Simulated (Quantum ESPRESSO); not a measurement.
# MgO (Periclase): the gap against the share of exact exchange

How does the gap of MgO (Periclase) depend on the share of exact exchange in a hybrid functional?

Main program and level: Quantum ESPRESSO 7.5; DFT PBE, scalar-relativistic, plane waves, PseudoDojo norm-conserving pseudopotentials, table sr-pbe-0.4.1-standard, in the first sound run; inputs show where later runs differ.

The database entry behind the starting cell differs from later determinations by our own check (about 0.1 % long), so it need not match the best structure at ambient conditions.

### 1. Set-up

The structure is cubic, space group Fm-3m (No. 225). Conventional cell: a = 4.217 Å, b = 4.217 Å, c = 4.217 Å, α = 90.00°, β = 90.00°, γ = 90.00°. Nearest to Mg lie 6 O at 2.11 Å. Nearest to O lie 6 Mg at 2.11 Å. Farther neighbours and most contacts between anions are not listed.

### 2. Ground state

The semilocal ground state, on a finer mesh, as the point of departure.

File scf.in:

```
&CONTROL
  calculation = 'scf'
  prefix      = 'x'
  outdir      = './tmp'
  pseudo_dir  = './pseudo'
  tprnfor     = .true.
  tstress     = .true.
/
&SYSTEM
  ibrav       = 0
  nat         = 2
  ntyp        = 2
  ecutwfc     = 84.0
  occupations = 'fixed'
  nbnd        = 10
/
&ELECTRONS
  conv_thr         = 1.0d-12
  mixing_beta      = 0.7
  electron_maxstep = 100
/
ATOMIC_SPECIES
 Mg     24.3050  Mg.upf
 O      15.9990  O.upf
CELL_PARAMETERS angstrom
     0.000000000    2.108500000    2.108500000
     2.108500000    0.000000000    2.108500000
     2.108500000    2.108500000    0.000000000
ATOMIC_POSITIONS crystal
 Mg     0.000000000   0.000000000   0.000000000
 O      0.500000000   0.500000000   0.500000000
K_POINTS automatic
 10 10 10 0 0 0
```

On the command line:

```bash
> OMP_NUM_THREADS=1 mpirun -n 4 pw.x -nk 4 -in scf.in > scf.out
```

Log:

```text
Program PWSCF v.7.5

     This program is part of the open-source Quantum ESPRESSO suite
     for quantum simulation of materials; please cite
         "P. Giannozzi et al., J. Phys.:Condens. Matter 21 395502 (2009);
         "P. Giannozzi et al., J. Phys.:Condens. Matter 29 465901 (2017);
         "P. Giannozzi et al., J. Chem. Phys. 152 154105 (2020);
     in publications or presentations arising from this work. More details at

     Message from routine setup:
     using ibrav=0 with symmetry is DISCOURAGED, use correct ibrav instead

     G-vector sticks info
     --------------------
     sticks:   dense  smooth     PW     G-vecs:    dense   smooth      PW
     Sum         745     745    223                13323    13323    2229

     Using Slab Decomposition

     bravais-lattice index     =            0
     lattice parameter (alat)  =       5.6349  a.u.
     unit-cell volume          =     126.5166 (a.u.)^3
     number of atoms/cell      =            2
     number of atomic types    =            2
     number of electrons       =        16.00
     number of Kohn-Sham states=           10
     kinetic-energy cutoff     =      84.0000  Ry
     charge density cutoff     =     336.0000  Ry
     scf convergence threshold =      1.0E-12
     mixing beta               =       0.7000
     number of iterations used =            8  plain     mixing
     Exchange-correlation= PBE
                           (   1   4   3   4   0   0   0)

     celldm(1)=   5.634916  celldm(2)=   0.000000  celldm(3)=   0.000000
     celldm(4)=   0.000000  celldm(5)=   0.000000  celldm(6)=   0.000000

     crystal axes: (cart. coord. in units of alat)
               a(1) = (   0.000000   0.707107   0.707107 )
               a(2) = (   0.707107   0.000000   0.707107 )
               a(3) = (   0.707107   0.707107   0.000000 )

     reciprocal axes: (cart. coord. in units 2 pi/alat)
               b(1) = ( -0.707107  0.707107  0.707107 )
               b(2) = (  0.707107 -0.707107  0.707107 )
               b(3) = (  0.707107  0.707107 -0.707107 )

     PseudoPot. # 1 for Mg read from file:
     ./pseudo/Mg.upf
     Pseudo is Norm-conserving, Zval = 10.0
     Using radial grid of 1510 points,  4 beta functions with:
                l(1) =   0
                l(2) =   0
                l(3) =   1
                l(4) =   1

     PseudoPot. # 2 for O  read from file:
     ./pseudo/O.upf
     Pseudo is Norm-conserving + core correction, Zval =  6.0
     Using radial grid of  936 points,  5 beta functions with:
                l(1) =   0
                l(2) =   0
                l(3) =   1
                l(4) =   1
                l(5) =   2

     atomic species   valence    mass     pseudopotential
     Mg               10.00    24.30500     Mg( 1.00)
     O                 6.00    15.99900     O ( 1.00)

     48 Sym. Ops., with inversion, found

   Cartesian axes

     site n.     atom                  positions (alat units)
         1        Mg     tau(   1) = (   0.0000000   0.0000000   0.0000000  )
         2        O      tau(   2) = (   0.7071068   0.7071068   0.7071068  )

     number of k points=    47
                       cart. coord. in units 2pi/alat
        k(    1) = (   0.0000000   0.0000000   0.0000000), wk =   0.0020000
        k(    2) = (   0.0707107   0.0707107  -0.0707107), wk =   0.0160000
        k(    3) = (   0.1414214   0.1414214  -0.1414214), wk =   0.0160000
        k(    4) = (   0.2121320   0.2121320  -0.2121320), wk =   0.0160000
        k(    5) = (   0.2828427   0.2828427  -0.2828427), wk =   0.0160000
        k(    6) = (  -0.3535534  -0.3535534   0.3535534), wk =   0.0080000
        k(    7) = (   0.1414214  -0.0000000   0.0000000), wk =   0.0120000
        k(    8) = (   0.2121320   0.0707107  -0.0707107), wk =   0.0480000
        k(    9) = (   0.2828427   0.1414214  -0.1414214), wk =   0.0480000
        k(   10) = (   0.3535534   0.2121320  -0.2121320), wk =   0.0480000
        k(   11) = (  -0.2828427  -0.4242641   0.4242641), wk =   0.0480000
        k(   12) = (  -0.2121320  -0.3535534   0.3535534), wk =   0.0480000
        k(   13) = (  -0.1414214  -0.2828427   0.2828427), wk =   0.0480000
        k(   14) = (  -0.0707107  -0.2121320   0.2121320), wk =   0.0480000
        k(   15) = (   0.0000000  -0.1414214   0.1414214), wk =   0.0240000
        k(   16) = (   0.2828427  -0.0000000   0.0000000), wk =   0.0120000
[...]
k(   40) = (   0.0000000  -0.2828427   0.4242641), wk =   0.0480000
        k(   41) = (  -0.1414214  -0.5656854   0.7071068), wk =   0.0480000
        k(   42) = (  -0.0707107  -0.4949747   0.6363961), wk =   0.0960000
        k(   43) = (   0.0000000  -0.4242641   0.5656854), wk =   0.0480000
        k(   44) = (  -0.7071068   0.1414214   0.0000000), wk =   0.0240000
        k(   45) = (  -0.1414214  -0.4242641   0.7071068), wk =   0.0480000
        k(   46) = (  -0.0707107  -0.3535534   0.6363961), wk =   0.0480000
        k(   47) = (  -0.7071068   0.2828427   0.0000000), wk =   0.0240000

     Dense  grid:    13323 G-vectors     FFT dimensions: (  36,  36,  36)

     Initial potential from superposition of free atoms

     starting charge      15.9992, renormalised to      16.0000
     Starting wfcs are    9 randomized atomic wfcs +    1 random wfcs

     per-process dynamical memory:    15.3 Mb

     Self-consistent Calculation

     iteration #  1     ecut=    84.00 Ry     beta= 0.70
     Davidson diagonalization with overlap
     ethr =  1.00E-02,  avg # of iterations =  4.1

     total energy              =    -151.93384483 Ry
     estimated scf accuracy    <       0.39138316 Ry

     iteration #  2     ecut=    84.00 Ry     beta= 0.70
     Davidson diagonalization with overlap
     ethr =  2.45E-03,  avg # of iterations =  2.2

     total energy              =    -152.04072156 Ry
     estimated scf accuracy    <       0.32987679 Ry

     iteration #  3     ecut=    84.00 Ry     beta= 0.70
     Davidson diagonalization with overlap
     ethr =  2.06E-03,  avg # of iterations =  2.1

     total energy              =    -152.10189035 Ry
     estimated scf accuracy    <       0.00150847 Ry

     iteration #  4     ecut=    84.00 Ry     beta= 0.70
     Davidson diagonalization with overlap
     ethr =  9.43E-06,  avg # of iterations =  3.1

     total energy              =    -152.10211727 Ry
     estimated scf accuracy    <       0.00045370 Ry

     iteration #  5     ecut=    84.00 Ry     beta= 0.70
     Davidson diagonalization with overlap
     ethr =  2.84E-06,  avg # of iterations =  2.0

     total energy              =    -152.10216783 Ry
[...]
Davidson diagonalization with overlap
     ethr =  1.00E-13,  avg # of iterations =  1.0

     total energy              =    -152.10217194 Ry
     estimated scf accuracy    <          5.2E-12 Ry

     iteration # 14     ecut=    84.00 Ry     beta= 0.70
     Davidson diagonalization with overlap
     ethr =  1.00E-13,  avg # of iterations =  1.0

     total energy              =    -152.10217194 Ry
     estimated scf accuracy    <          1.8E-12 Ry

     iteration # 15     ecut=    84.00 Ry     beta= 0.70
     Davidson diagonalization with overlap
     ethr =  1.00E-13,  avg # of iterations =  1.0

     total energy              =    -152.10217194 Ry
     estimated scf accuracy    <          1.1E-12 Ry

     iteration # 16     ecut=    84.00 Ry     beta= 0.70
     Davidson diagonalization with overlap
     ethr =  1.00E-13,  avg # of iterations =  1.0

     End of self-consistent calculation

          k = 0.0000 0.0000 0.0000 (  1639 PWs)   bands (ev):

   -64.3572 -31.1100 -31.1100 -31.1100  -9.1596   8.0108   8.0108   8.0108
    12.7441  23.9490

          k = 0.0707 0.0707-0.0707 (  1648 PWs)   bands (ev):

   -64.3564 -31.1181 -31.1108 -31.1108  -9.0515   7.3670   7.9454   7.9454
    13.3672  22.6577

          k = 0.1414 0.1414-0.1414 (  1654 PWs)   bands (ev):

   -64.3543 -31.1392 -31.1130 -31.1130  -8.7546   6.0595   7.7794   7.7794
    14.5587  21.1064

          k = 0.2121 0.2121-0.2121 (  1637 PWs)   bands (ev):

   -64.3517 -31.1652 -31.1156 -31.1156  -8.3549   4.7498   7.5840   7.5840
    15.5017  20.3777

          k = 0.2828 0.2828-0.2828 (  1646 PWs)   bands (ev):

   -64.3495 -31.1860 -31.1178 -31.1178  -7.9979   3.7924   7.4328   7.4328
    15.8694  20.4298

          k =-0.3536-0.3536 0.3536 (  1676 PWs)   bands (ev):

   -64.3487 -31.1940 -31.1186 -31.1186  -7.8517   3.4380   7.3766   7.3766
    15.9226  20.5833

          k = 0.1414-0.0000 0.0000 (  1643 PWs)   bands (ev):

   -64.3561 -31.1176 -31.1126 -31.1126  -9.0167   7.3016   7.8606   7.8606
    13.5682  22.2981

          k = 0.2121 0.0707-0.0707 (  1647 PWs)   bands (ev):

   -64.3544 -31.1332 -31.1156 -31.1141  -8.7863   6.3401   7.6828   7.7081
    14.5651  21.0284

          k = 0.2828 0.1414-0.1414 (  1636 PWs)   bands (ev):

   -64.3520 -31.1567 -31.1186 -31.1167  -8.4244   5.1412   7.4727   7.4867
    15.6402  20.1950

          k = 0.3536 0.2121-0.2121 (  1639 PWs)   bands (ev):

   -64.3497 -31.1784 -31.1205 -31.1202  -8.0536   4.1382   7.2213   7.3449
    16.2336  20.1683

          k =-0.2828-0.4243 0.4243 (  1653 PWs)   bands (ev):

   -64.3485 -31.1901 -31.1232 -31.1205  -7.8337   3.6128   7.0465   7.3038
    16.3778  20.4598

          k =-0.2121-0.3536 0.3536 (  1648 PWs)   bands (ev):

   -64.3487 -31.1875 -31.1244 -31.1186  -7.8806   3.7262   7.0061   7.3764
    16.3700  20.4083

          k =-0.1414-0.2828 0.2828 (  1644 PWs)   bands (ev):

   -64.3504 -31.1717 -31.1234 -31.1156  -8.1680   4.4391   7.1179   7.5403
    16.1179  20.1741

          k =-0.0707-0.2121 0.2121 (  1645 PWs)   bands (ev):

   -64.3529 -31.1489 -31.1202 -31.1127  -8.5526   5.5290   7.3621   7.7397
    15.3072  20.5017

          k = 0.0000-0.1414 0.1414 (  1649 PWs)   bands (ev):

   -64.3551 -31.1283 -31.1154 -31.1108  -8.8815   6.6559   7.6843   7.8977
    14.1616  21.5640

          k = 0.2828-0.0000 0.0000 (  1632 PWs)   bands (ev):

   -64.3533 -31.1367 -31.1196 -31.1196  -8.6386   6.0113   7.4949   7.4949
    15.2129  20.1587

          k = 0.3536 0.0707-0.0707 (  1647 PWs)   bands (ev):

[...]
k = 0.4243 0.1414-0.1414 (  1644 PWs)   bands (ev):

[...]
k =-0.2121-0.4950 0.4950 (  1645 PWs)   bands (ev):

[...]
k =-0.1414-0.4243 0.4243 (  1631 PWs)   bands (ev):

[...]
k =-0.0707-0.3536 0.3536 (  1645 PWs)   bands (ev):

[...]
k = 0.0000-0.2828 0.2828 (  1652 PWs)   bands (ev):

[...]
k = 0.4243 0.0000-0.0000 (  1652 PWs)   bands (ev):

[...]
k = 0.4950 0.0707-0.0707 (  1649 PWs)   bands (ev):

[...]
k =-0.1414-0.5657 0.5657 (  1649 PWs)   bands (ev):

[...]
k =-0.0707-0.4950 0.4950 (  1652 PWs)   bands (ev):

[...]
k =-0.0000-0.4243 0.4243 (  1642 PWs)   bands (ev):

[...]
k = 0.5657-0.0000 0.0000 (  1652 PWs)   bands (ev):

[...]
k =-0.0707-0.6364 0.6364 (  1646 PWs)   bands (ev):

[...]
k = 0.0000-0.5657 0.5657 (  1650 PWs)   bands (ev):

[...]
k =-0.7071 0.0000 0.0000 (  1660 PWs)   bands (ev):

[...]
k = 0.2828 0.1414 0.0000 (  1648 PWs)   bands (ev):

[...]
k = 0.3536 0.2121-0.0707 (  1636 PWs)   bands (ev):

[...]
k =-0.2828-0.4243 0.5657 (  1643 PWs)   bands (ev):

[...]
k =-0.2121-0.3536 0.4950 (  1642 PWs)   bands (ev):

[...]
k = 0.4243 0.1414-0.0000 (  1651 PWs)   bands (ev):

[...]
k =-0.2121-0.4950 0.6364 (  1650 PWs)   bands (ev):

[...]
k =-0.1414-0.4243 0.5657 (  1643 PWs)   bands (ev):

[...]
k =-0.0707-0.3536 0.4950 (  1641 PWs)   bands (ev):

[...]
k = 0.0000-0.2828 0.4243 (  1646 PWs)   bands (ev):

   -64.3485 -31.1691 -31.1414 -31.1216  -7.9068   4.5441   6.1003   7.2215
    17.7015  19.5552

          k =-0.1414-0.5657 0.7071 (  1658 PWs)   bands (ev):

   -64.3469 -31.1738 -31.1393 -31.1347  -7.7387   4.3033   6.4438   6.7095
    18.0825  18.2990

          k =-0.0707-0.4950 0.6364 (  1647 PWs)   bands (ev):

   -64.3462 -31.1720 -31.1487 -31.1353  -7.6175   4.4279   5.7913   6.6363
    18.3302  19.3226

          k = 0.0000-0.4243 0.5657 (  1649 PWs)   bands (ev):

   -64.3463 -31.1626 -31.1613 -31.1316  -7.6064   4.8970   5.0243   6.7713
    18.6687  20.1566

          k =-0.7071 0.1414 0.0000 (  1644 PWs)   bands (ev):

   -64.3460 -31.1771 -31.1422 -31.1388  -7.6072   4.1771   6.3198   6.5325
    17.8046  18.5673

          k =-0.1414-0.4243 0.7071 (  1634 PWs)   bands (ev):

   -64.3466 -31.1692 -31.1497 -31.1329  -7.6597   4.5668   5.6726   6.6514
    19.0633  19.1930

          k =-0.0707-0.3536 0.6364 (  1642 PWs)   bands (ev):

   -64.3462 -31.1653 -31.1557 -31.1356  -7.5950   4.8086   5.2805   6.5076
    19.2146  19.7855

          k =-0.7071 0.2828 0.0000 (  1640 PWs)   bands (ev):

   -64.3459 -31.1663 -31.1529 -31.1399  -7.5721   4.7224   5.5200   6.3021
    19.0530  19.8425

     highest occupied, lowest unoccupied level (ev):     8.0108   12.7441

!    total energy              =    -152.10217194 Ry
     estimated scf accuracy    <          2.3E-15 Ry

     The total energy is the sum of the following terms:
     one-electron contribution =     -74.52950440 Ry
     hartree contribution      =      41.57522104 Ry
     xc contribution           =     -24.49215409 Ry
     ewald contribution        =     -94.65573450 Ry

     convergence has been achieved in  16 iterations

     Forces acting on atoms (cartesian axes, Ry/au):

     atom    1 type  1   force =     0.00000000    0.00000000   -0.00000000
     atom    2 type  2   force =    -0.00000000   -0.00000000    0.00000000

     Total force =     0.000000     Total SCF correction =     0.000000

     Computing stress (Cartesian axis) and pressure

          total   stress  (Ry/bohr**3)                   (kbar)     P=       39.46
   0.00026827  -0.00000000  -0.00000000           39.46       -0.00       -0.00
  -0.00000000   0.00026827  -0.00000000           -0.00       39.46       -0.00
  -0.00000000  -0.00000000   0.00026827           -0.00       -0.00       39.46

     Writing all to output data dir ./tmp/x.save/ :
     XML data file, charge density, pseudopotentials, collected wavefunctions

   JOB DONE.
```

Run time: 6.4 s. Hardware: 4 MPI ranks of Arm Neoverse V1, shared host; peak memory 0.08 GiB.

Numbers from this step:

| Quantity | Value |
| --- | --- |
| free energy | -2069.4555 eV |
| energy per atom | -1034.7277 eV |
| volume per atom | 9.374 Å³ |
| pressure | 3.946 GPa |
| gap on the ground-state mesh | 4.733 eV |

At this level the gap is 4.73 eV on the k-mesh of the self-consistent run, which can miss the band edges.

[end of part 1 of 3]

[Launcher and loader lines and one remark on files are left out of these logs.]

[Logs are printed without paths, hosts, clocks, repeated set-up lines and the standing remarks that a program may print on its own settings, such as how far it seeks lower states.]

[Hosts, paths, dates, database ids (printed as entryN), source tags and the programs' standing remarks are cut or masked in the printed files.]
